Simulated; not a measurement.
# A ladder of settings on Pnnm (COD entry) AlH3, size series (48 atoms)

One fixed geometry of Pnnm (COD entry) AlH3, size series (48 atoms) is solved on a ladder of settings. A setting counts as converged where the r.m.s. difference of forces stays under 1 % of the r.m.s. force.

Main program and level: unnamed code; Kohn-Sham DFT, PBE, PAW (set soft_2), plane waves.

**1. Starting point**

The cell holds 48 atoms: 12 Al and 36 H. Its edges and angles: a = 10.761 Å, b = 7.356 Å, c = 5.775 Å, α = 90.0°, β = 90.0°, γ = 90.0°. It derives from AlH3 (Pnnm, COD entry), repeated 2×1×1. Pnnm (COD entry) AlH3 (cell 5.381, 7.356, 5.775, 90, 90, 90), 2 x 1 x 1 conventional cells; ideal positions.

What the set-up can't give: The cell is under 6 Å thick along one periodic direction, so every atom has periodic images of itself close by, which move with it.

**2. Plane-wave single point**

The first run fixes the reference, at a cutoff of 420 eV.

Input file input.yaml:

```yaml
crystal:
  lattice:
    - [10.7612, 0.0, 0.0]
    - [0.0, 7.3555, 0.0]
    - [0.0, 0.0, 5.7751]
  atoms:
    - { symbol: Al, position: [0.0, 0.0, 0.5] }
    - { symbol: Al, position: [0.25, 0.5, 0.0] }
    - { symbol: Al, position: [0.39371, 0.08486, 0.0] }
    - { symbol: Al, position: [0.10629, 0.91514, 0.0] }
    - { symbol: Al, position: [0.35629, 0.58486, 0.5] }
    - { symbol: Al, position: [0.14371, 0.41514, 0.5] }
    - { symbol: H, position: [0.0, 0.5, 0.5] }
    - { symbol: H, position: [0.25, 0.0, 0.0] }
    - { symbol: H, position: [0.3811, 0.0777, 0.3088] }
    - { symbol: H, position: [0.1189, 0.9223, 0.3088] }
    - { symbol: H, position: [0.3689, 0.5777, 0.1912] }
    - { symbol: H, position: [0.1311, 0.4223, 0.1912] }
    - { symbol: H, position: [0.1189, 0.9223, 0.6912] }
    - { symbol: H, position: [0.3811, 0.0777, 0.6912] }
    - { symbol: H, position: [0.1311, 0.4223, 0.8088] }
    - { symbol: H, position: [0.3689, 0.5777, 0.8088] }
    - { symbol: H, position: [0.0468, 0.1302, 0.0] }
    - { symbol: H, position: [0.4532, 0.8698, 0.0] }
    - { symbol: H, position: [0.2032, 0.6302, 0.5] }
    - { symbol: H, position: [0.2968, 0.3698, 0.5] }
    - { symbol: H, position: [0.3125, 0.2775, 0.0] }
    - { symbol: H, position: [0.1875, 0.7225, 0.0] }
    - { symbol: H, position: [0.4375, 0.7775, 0.5] }
    - { symbol: H, position: [0.0625, 0.2225, 0.5] }
    - { symbol: Al, position: [0.5, 0.0, 0.5] }
    - { symbol: Al, position: [0.75, 0.5, 0.0] }
    - { symbol: Al, position: [0.89371, 0.08486, 0.0] }
    - { symbol: Al, position: [0.60629, 0.91514, 0.0] }
    - { symbol: Al, position: [0.85629, 0.58486, 0.5] }
    - { symbol: Al, position: [0.64371, 0.41514, 0.5] }
    - { symbol: H, position: [0.5, 0.5, 0.5] }
    - { symbol: H, position: [0.75, 0.0, 0.0] }
    - { symbol: H, position: [0.8811, 0.0777, 0.3088] }
    - { symbol: H, position: [0.6189, 0.9223, 0.3088] }
    - { symbol: H, position: [0.8689, 0.5777, 0.1912] }
    - { symbol: H, position: [0.6311, 0.4223, 0.1912] }
    - { symbol: H, position: [0.6189, 0.9223, 0.6912] }
    - { symbol: H, position: [0.8811, 0.0777, 0.6912] }
    - { symbol: H, position: [0.6311, 0.4223, 0.8088] }
    - { symbol: H, position: [0.8689, 0.5777, 0.8088] }
    - { symbol: H, position: [0.5468, 0.1302, 0.0] }
    - { symbol: H, position: [0.9532, 0.8698, 0.0] }
    - { symbol: H, position: [0.7032, 0.6302, 0.5] }
    - { symbol: H, position: [0.7968, 0.3698, 0.5] }
    - { symbol: H, position: [0.8125, 0.2775, 0.0] }
    - { symbol: H, position: [0.6875, 0.7225, 0.0] }
    - { symbol: H, position: [0.9375, 0.7775, 0.5] }
    - { symbol: H, position: [0.5625, 0.2225, 0.5] }
kpoints:
  mp_grid: { grid: [1, 1, 2] }
hamiltonian:
  xc: pbe
scf:
  occupations: { method: fermi_dirac, width: 0.025 }
output:
  forces: true
  stress: true
  populations: true
  dos:
    method: { smearing: { sigma: 0.08 } }
    de: 0.1
    projected: { site_lists: { Al: [Al], H: [H] } }
  eigenvalues: true
  write_density: true
  write_potential: true
  volumetric_format: npy
```

Command:

```bash
$ dft run input.yaml --threads 4 --pin off --max-ram 8192MiB --backend cpu --events-out ev --progress --plain --runs-dir out
```

Numbers of over 12 decimals in the logs are rounded to 6 here.

What it wrote:

```text
Engine: dft, aarch64-unknown-linux-gnu
Pseudopotentials: kind: paw
Pseudopotential: Al, paw, valence charge 3, recommended cutoff 420 eV (normal), Al.paw
Pseudopotential: H, paw, valence charge 1, recommended cutoff 420 eV (normal), H.paw
[... 5 lines on functional and potentials left out ...]
Crystal: 48 atoms, lattice volume = 457.122 Å³
Basis set: ecut = 420 eV, 8933 PW (Γ), exchange–correlation on 144×100×80 points (8 copies of the dense FFT grid, shifted against one another)
Bands: 84, of which v1, the nominal top of the filled ones, is band 36 counted from 1 (35 counted from 0)
Symmetry: 16 space group operations
Space group: Pnnm (ITA 58), of the structure as read, at distance tolerance 7.7e-5 Å
k-points: 2
[... 5 lines on functional and potentials left out ...]
Initial density: superposition of atomic densities (neutral atoms: chi_scale 0, normalization atom), corrected by the library's trained network
Initial wavefunctions: pseudopotential atomic-orbital guess
Functional: x = pbe(κ = 0.804, μ = 0.219515), c = pbe(β = 0.066725)
SCF iter   1: F=—  HF=-7019.067698 eV  |F-HF|=—  |Δ(HF+E_count)|=         —  Δρ=3.84e-3  dr2=1.14e-1  ethr=1.77e-3  ⟨swp⟩=6.0  Hψ=844  notcnv=0  defer=38
preconditioner: auto → Resta (q_TF=auto, 2.005 Å⁻¹)  ε∞=2.8  [insulator: Δε(μ)=3.287 eV  Ē_g=10.988 eV  σ=0.025 eV  W_gap=1.00  n_scr=56 (ndim 8)  ℏωp=14.7 eV  f_vac=0.000  D(μ)=0.00/eV (n_scr^D=0)  ε∞_Penn≈2.8]
SCF iter   2: F=—  HF=-7019.038174 eV  |F-HF|=—  |Δ(HF+E_count)|=   2.95e-2  Δρ=1.61e-3  dr2=1.93e-2  ethr=1.58e-4  ⟨swp⟩=2.0  Hψ=205  notcnv=0  defer=80
SCF iter   3: F=—  HF=-7019.034982 eV  |F-HF|=—  |Δ(HF+E_count)|=   3.19e-3  Δρ=4.19e-4  dr2=7.48e-4  ethr=2.69e-5  ⟨swp⟩=2.0  Hψ=151  notcnv=0  defer=83
SCF iter   4: F=—  HF=-7019.035418 eV  |F-HF|=—  |Δ(HF+E_count)|=   4.36e-4  Δρ=6.27e-5  dr2=2.68e-5  ethr=1.04e-6  ⟨swp⟩=2.5  Hψ=161  notcnv=0  defer=83
SCF iter   5: F=—  HF=-7019.035581 eV  |F-HF|=—  |Δ(HF+E_count)|=   1.63e-4  Δρ=1.52e-5  dr2=1.44e-6  ethr=3.73e-8  ⟨swp⟩=2.0  Hψ=157  notcnv=0  defer=83
SCF iter   6: F=-7019.035584 eV  HF=-7019.035584 eV  |F-HF|=1.04e-7  |Δ(HF+E_count)|=   2.58e-6  Δρ=3.20e-6  dr2=6.54e-8  ethr=1.39e-10  ⟨swp⟩=22.0  Hψ=1597  notcnv=0
SCF 1 converged in 6 iterations: F = -7019.035584 eV  dr2 = 6.54e-8
  greatest PAW one-centre occupation: 0.393 electrons in one spin orbital (limit 2), on the Al atom at site 29 (counted from 0), in its partial waves of l = 0
SCF converged after 6 iterations
Free energy (F): -7019.035584 eV
Harris-Foulkes:  -7019.035584 eV  (|F-HF|=1.04e-7)
Internal energy: -7019.035584 eV  (E = F + TS)
E sigma→0 (E₀):  -7019.035584 eV
Fermi energy:    2.402953 eV
--- Per-component energies (eV) ---
  E_band       = -201.132672
  E_kinetic    = 794.076013
  E_local      = -746.739263  (includes V_loc(G=0)·N_el)
  E_nonlocal   = 168.858434
  E_hartree    = 211.210735
  E_xc         = -806.187370
  E_vxc        = -772.659177  (∫ρ·V_xc dr)
  E_paw        = -5626.583529  (= ΣΔE_a)
  E_vpaw       = -67.043357  (= ΣTr[D̂ρ^β])
  E_aug_tail   = -0.046233  (compensation charges beyond the density's cutoff)
  E_ewald      = -1013.624370
  E_smearing   = -0.000000  (= −TS)
  E_closure    = 0.000000  (closes the sum)
  Σ components = -7019.035584   (vs F -7019.035584, Δ=0.00e0)
--- Forces (eV/Å), atoms counted from 1 ---
  atom   1  Al     0.00000000    -0.00000000     0.00000000
  atom   2  Al    -0.00000000     0.00000000     0.00000000
  atom   3  Al    -0.57725021    -0.03749594     0.00000000
  atom   4  Al     0.57725021     0.03749594     0.00000000
  atom   5  Al     0.57725021    -0.03749594     0.00000000
  atom   6  Al    -0.57725021     0.03749594     0.00000000
  atom   7  H      0.00000000     0.00000000     0.00000000
  atom   8  H      0.00000000     0.00000000     0.00000000
  atom   9  H      0.58316368    -0.14377339    -0.30505724
  atom  10  H     -0.58316368     0.14377339    -0.30505724
  atom  11  H     -0.58316368    -0.14377339     0.30505724
  atom  12  H      0.58316368     0.14377339     0.30505724
  atom  13  H     -0.58316368     0.14377339     0.30505724
  atom  14  H      0.58316368    -0.14377339     0.30505724
[...]
atom  47  H     -0.13373484     0.78278380    -0.00000000
  atom  48  H      0.13373484    -0.78278380    -0.00000000
  max |Σ_I F_I| component: 2.78e-16 eV/Å
--- Stress (GPa, compression-positive) ---
       -0.701482       0.000000       0.000000
       -0.000000       3.320198       0.000000
        0.000000       0.000000      -1.846767
  P = ⅓ Tr σ = 0.2573 GPa (2.573 kbar)
--- Band table (eV) ---
  k-point 0: bands = ["-8.1135", "-7.2223", "-7.2223", "-6.9282", [... 68 levels ...], "10.3189", "10.5205", "10.5205", "10.5633", "10.5633", "10.5798", "10.5798", "10.5867", "10.7348", "11.3470", "11.4178", "11.7166"]
  k-point 1: bands = ["-7.2857", "-7.2857", "-6.5160", "-6.5160", [... 68 levels ...], "9.9798", "9.9798", "10.1177", "10.1177", "10.2262", "10.2262", "11.1306", "11.1306", "11.4386", "11.4386", "12.1820", "12.1820"]
--- Löwdin populations: 48 sites ---
  site symbol       q [e]
     0     Al      2.2712
     1     Al      2.2712
     2     Al      2.2891
[...]
47      H      1.2589
  spilling = 0.012287 (of n_electrons = 72.000000)
```

The job ended after 2 s (4 threads of Arm Neoverse V1, shared host; peak memory 0.67 GiB; 7.5 s of CPU time).

The column dr2 measures how far the density is from self-consistency, as an energy; F and HF (Harris–Foulkes) agree once it is small.

Read from the output:

| Quantity | Value |
| --- | --- |
| free energy | -7019.0356 eV |
| free energy per atom | -146.2299 eV/atom |
| SCF cycles | 6 |
| pressure | 0.2573 GPa |
| r.m.s. force component | 0.3672 eV/Å |
| longest force | 0.7941 eV/Å |
| Fermi energy | 2.403 eV |
| gap (highest filled to lowest empty level) | 3.243 eV |
| spilling of the projection | 0.01229 |

The r.m.s. force component of 0.37 eV/Å and the pressure of 0.26 GPa set the scale for the differences below.

**3. Γ point alone**

Dropping to Γ tests how far the cell itself samples the zone.

input.yaml, the sections that differ from step 2:

```yaml
kpoints:
  mp_grid: { grid: [1, 1, 1] }
output:
  forces: true
  stress: true
  populations: intrinsic
  dos:
    method: { smearing: { sigma: 0.15 } }
    de: 0.1
    projected: { site_lists: { Al: [Al], H: [H] } }
  eigenvalues: true
# crystal, hamiltonian, scf: as in step 2
```

What it wrote:

```text
[...]
Crystal: 48 atoms, lattice volume = 457.122 Å³
Basis set: ecut = 420 eV, 8933 PW (Γ), exchange–correlation on 144×100×80 points (8 copies of the dense FFT grid, shifted against one another)
Bands: 84, of which v1, the nominal top of the filled ones, is band 36 counted from 1 (35 counted from 0)
Symmetry: 16 space group operations
[...]
k-points: 1
[...]
SCF iter   1: F=—  HF=-7021.575242 eV  |F-HF|=—  |Δ(HF+E_count)|=         —  Δρ=4.81e-3  dr2=1.11e-1  ethr=1.77e-3  ⟨swp⟩=6.0  Hψ=424  notcnv=0  defer=21
[...]
SCF iter   6: F=-7021.556251 eV  HF=-7021.556251 eV  |F-HF|=1.05e-7  |Δ(HF+E_count)|=   1.73e-6  Δρ=2.69e-6  dr2=5.57e-8  ethr=1.39e-10  ⟨swp⟩=16.0  Hψ=719  notcnv=0
SCF 1 converged in 6 iterations: F = -7021.556251 eV  dr2 = 5.57e-8
[...]
SCF converged after 6 iterations
Free energy (F): -7021.556251 eV
[...]
Internal energy: -7021.556251 eV  (E = F + TS)
E sigma→0 (E₀):  -7021.556251 eV
Fermi energy:    2.319109 eV
[...]
--- Forces (eV/Å), atoms counted from 1 ---
  atom   1  Al    -0.00000000     0.00000000     0.00000000
  atom   2  Al     0.00000000    -0.00000000     0.00000000
  atom   3  Al    -0.49574133     0.13080893    -0.00000000
  atom   4  Al     0.49574133    -0.13080893    -0.00000000
  atom   5  Al     0.49574133     0.13080893     0.00000000
  atom   6  Al    -0.49574133    -0.13080893     0.00000000
  atom   7  H      0.00000000    -0.00000000     0.00000000
  atom   8  H     -0.00000000     0.00000000    -0.00000000
  atom   9  H      0.49846832    -0.13415521    -0.09502268
  atom  10  H     -0.49846832     0.13415521    -0.09502268
  atom  11  H     -0.49846832    -0.13415521     0.09502268
  atom  12  H      0.49846832     0.13415521     0.09502268
  atom  13  H     -0.49846832     0.13415521     0.09502268
  atom  14  H      0.49846832    -0.13415521     0.09502268
[...]
atom  47  H     -0.37166044     0.41241264     0.00000000
  atom  48  H      0.37166044    -0.41241264     0.00000000
  max |Σ_I F_I| component: 2.22e-16 eV/Å
--- Stress (GPa, compression-positive) ---
       -2.482541       0.000000       0.000000
        0.000000       4.013923       0.000000
        0.000000       0.000000      -2.674005
  P = ⅓ Tr σ = -0.3809 GPa (-3.809 kbar)
--- Band table (eV) ---
[...]
--- intrinsic populations: 48 sites ---
  site symbol       q [e]
     0     Al      2.3353
     1     Al      2.3353
     2     Al      2.3564
[...]
47      H      1.2649
  spilling = 0.000000 (of n_electrons = 72.000000)
```

Elapsed: 1.3 s, on 4 threads; peak memory 0.43 GiB; 4.2 s of CPU time.

Forces differ from the reference by 136 meV/Å r.m.s., 37 % of their size, far over a tolerance of 1 %; the energy by -53 meV/atom, the pressure by -0.64 GPa and the gap by +0.14 eV. The setting is coarser than the default on purpose.

**4. Spin polarised**

Spin is switched on, but no starting moments are typed.

input.yaml, the sections that differ from step 3:

```yaml
kpoints:
  mp_grid: { grid: [1, 1, 2] }
scf:
  occupations: { method: fermi_dirac, width: 0.025 }
  lower_state_search: "off"
output:
  forces: true
  stress: true
  populations: true
  dos:
    method: { smearing: { sigma: 0.08 } }
    de: 0.1
    projected: { site_lists: { Al: [Al], H: [H] } }
  eigenvalues: true
magnetization:
  spin_polarized: true
# crystal, hamiltonian: as in step 3
```

What it wrote:

```text
[...]
Crystal: 48 atoms, lattice volume = 457.122 Å³
Basis set: ecut = 420 eV, 8933 PW (Γ), exchange–correlation on 144×100×80 points (8 copies of the dense FFT grid, shifted against one another)
Bands: 84, of which v1, the nominal top of the filled ones, is band 36 counted from 1 (35 counted from 0)
Symmetry: 16 space group operations
[...]
k-points: 2
[...]
SCF iter   1: F=—  HF=-7027.786859 eV  |F-HF|=—  |Δ(HF+E_count)|=         —  Δρ=4.32e-2 (↑4.32e-2 ↓4.32e-2)  dr2=2.77e1  dr2_m=0.00e0  M=0.000 μB ∫|m|=0.000 μB  β_m=0.30  ethr=3.10e-3  ⟨swp⟩=6.0  Hψ=822  notcnv=0  defer=29
[...]
spin=Collinear: Resta preconditioning applied to the charge; magnetization (m = ρ↑ − ρ↓) channel mixes plain (no charge-response kernel on spin).
SCF iter   2: F=—  HF=-7023.261927 eV  |F-HF|=—  |Δ(HF+E_count)|=    4.52e0  Δρ=2.95e-2 (↑2.95e-2 ↓2.95e-2)  dr2=1.35e1  dr2_m=0.00e0  M=0.000 μB ∫|m|=0.000 μB  β_m=0.64  ethr=3.10e-3  ⟨swp⟩=3.0  Hψ=269  notcnv=0  defer=72
SCF iter   3: F=—  HF=-7018.918460 eV  |F-HF|=—  |Δ(HF+E_count)|=    4.34e0  Δρ=2.45e-3 (↑2.44e-3 ↓2.45e-3)  dr2=7.50e-2  dr2_m=8.11e-6  M=0.022 μB ∫|m|=0.022 μB  ethr=3.10e-3  ⟨swp⟩=2.0  Hψ=162  notcnv=0  defer=72
[...]
SCF iter   8: F=—  HF=-7019.035580 eV  |F-HF|=—  |Δ(HF+E_count)|=   3.96e-4  Δρ=1.15e-5 (↑1.15e-5 ↓1.15e-5)  dr2=1.87e-6  dr2_m=0.00e0  M=0.000 μB ∫|m|=0.000 μB  β_m=0.93  ethr=7.86e-8  ⟨swp⟩=2.0  Hψ=157  notcnv=0  defer=83
SCF iter   9: F=-7019.035584 eV  HF=-7019.035584 eV  |F-HF|=1.65e-7  |Δ(HF+E_count)|=   3.63e-6  Δρ=2.02e-6 (↑2.02e-6 ↓2.02e-6)  dr2=9.54e-8  dr2_m=0.00e0  M=0.000 μB ∫|m|=0.000 μB  ethr=1.39e-10  ⟨swp⟩=14.5  Hψ=1331  notcnv=0
SCF 1 converged in 9 iterations: F = -7019.035584 eV  dr2 = 9.54e-8
[...]
SCF converged after 9 iterations
Magnetization: 0.0000 μB (36.0000 up, 36.0000 down)
Absolute magnetization: 0.0000 μB (∫|ρ↑−ρ↓|)
[...]
Per-site moments (μB) at R_I (Å): [(0.0, 0.729882), (0.0, 0.729882), (0.0, 0.686725), (0.0, 0.686725), (0.0, 0.686725), (0.0, 0.686725), (0.0, 0.687929), (0.0, 0.687929), [...]
Free energy (F): -7019.035584 eV
[...]
Internal energy: -7019.035584 eV  (E = F + TS)
E sigma→0 (E₀):  -7019.035584 eV
Fermi energy:    2.402996 eV
[...]
Σ components = -7019.035584   (vs F -7019.035584, Δ=0.00e0)
--- Forces (eV/Å), atoms counted from 1 ---
  atom   1  Al     0.00000000    -0.00000000    -0.00000000
  atom   2  Al     0.00000000     0.00000000     0.00000000
  atom   3  Al    -0.57725786    -0.03750187    -0.00000000
  atom   4  Al     0.57725786     0.03750187     0.00000000
[...]
atom  48  H      0.13369036    -0.78284958    -0.00000000
  max |Σ_I F_I| component: 2.78e-16 eV/Å
--- Stress (GPa, compression-positive) ---
       -0.701450       0.000000       0.000000
       -0.000000       3.320164       0.000000
        0.000000       0.000000      -1.846469
  P = ⅓ Tr σ = 0.2574 GPa (2.574 kbar)
--- Band table (eV) ---
[...]
--- Löwdin populations: 48 sites ---
  site symbol       q [e]    m [muB]
     0     Al      2.2712     0.0000
     1     Al      2.2712     0.0000
     2     Al      2.2891     0.0000
[...]
47      H      1.2589     0.0000
  spilling = 0.012287 (of n_electrons = 72.000000)
```

It took 2.7 s on 4 threads; peak memory 0.88 GiB.

The program notes that spin was on with no starting moments and the stability of the SCF solution was not settled.

Keys that differ from the reference: magnetization.spin_polarized = true and scf.lower_state_search = "off".

Forces differ from the reference by 0.034 meV/Å r.m.s., 0.0091 % of their size. The run ended on the unpolarised solution; from a start without moments that doesn't show that none is preferred.

Numbers from this run:

| Property | Result |
| --- | --- |
| free energy | -7019.0356 eV |
| free energy per atom | -146.2299 eV/atom |
| SCF cycles | 9 |
| pressure | 0.2574 GPa |
| r.m.s. force component | 0.3672 eV/Å |
| longest force | 0.7942 eV/Å |
| Fermi energy | 2.403 eV |
| gap (highest filled to lowest empty level) | 3.243 eV |
| spilling of the projection | 0.01229 |

Length of the force by element:

```csv
element,coordination,atoms,mean length of the force (eV/Å),spread,least,most
Al,all,12,0.386,0.273,0,0.579
H,all,36,0.641,0.232,0,0.794
```

Löwdin charges by element (they lack the spilled electrons, 0.018 e an atom on average):

```csv
element,coordination,atoms,mean charge (e),spread,least,most
Al,all,12,0.717,0.0084,0.711,0.729
H,all,36,-0.214,0.0334,-0.267,-0.189
```

Density of states as counts of states in windows of 1 eV (from the Fermi level), total and the larger projections:

```csv
from (eV),to (eV),total up,total down,H s,Al p,Al s
-11,-10,0.5,0.5,0.6,0.0,0.4
-10,-9,2.7,2.7,2.6,0.9,1.8
-9,-8,1.8,1.8,1.7,0.9,1.0
-8,-7,2.9,2.9,2.9,1.3,1.5
-7,-6,3.3,3.3,3.5,1.5,1.6
-6,-5,7.4,7.4,7.7,6.2,0.6
-5,-4,4.5,4.5,5.0,3.6,0.2
-4,-3,5.4,5.4,7.5,2.9,0.3
-3,-2,5.6,5.6,8.6,2.1,0.3
-2,-1,2.0,2.0,3.8,0.1,0.0
-1,1,0.0,0.0,0.0,0.0,0.0
1,2,2.0,2.0,0.3,1.2,2.3
2,3,1.8,1.8,0.7,1.2,1.5
3,4,8.1,8.1,2.2,5.7,3.6
4,5,7.6,7.6,1.6,8.9,1.7
```

The curve was stored every 0.100 eV, coarse against its broadening of 0.08 eV, so these counts are rough.

The levels nearest the highest filled one (over half full), pooled over k-points and spins:

```csv
level less the highest filled one (eV),occupation
-0.102,1
-0.102,1
0,1
0,1
0,1
0,1
3.24,0
3.24,0
3.40,0
3.40,0
3.40,0
3.40,0
```

(Continued in part 2 of 2.)

[Logs are printed without paths, hosts, clocks, repeated set-up lines and the standing remarks that a program may print on its own settings, such as how far it seeks lower states.]

[Hosts, paths, dates, database ids (printed as entryN), source tags and the programs' standing remarks are cut or masked in the printed files.]
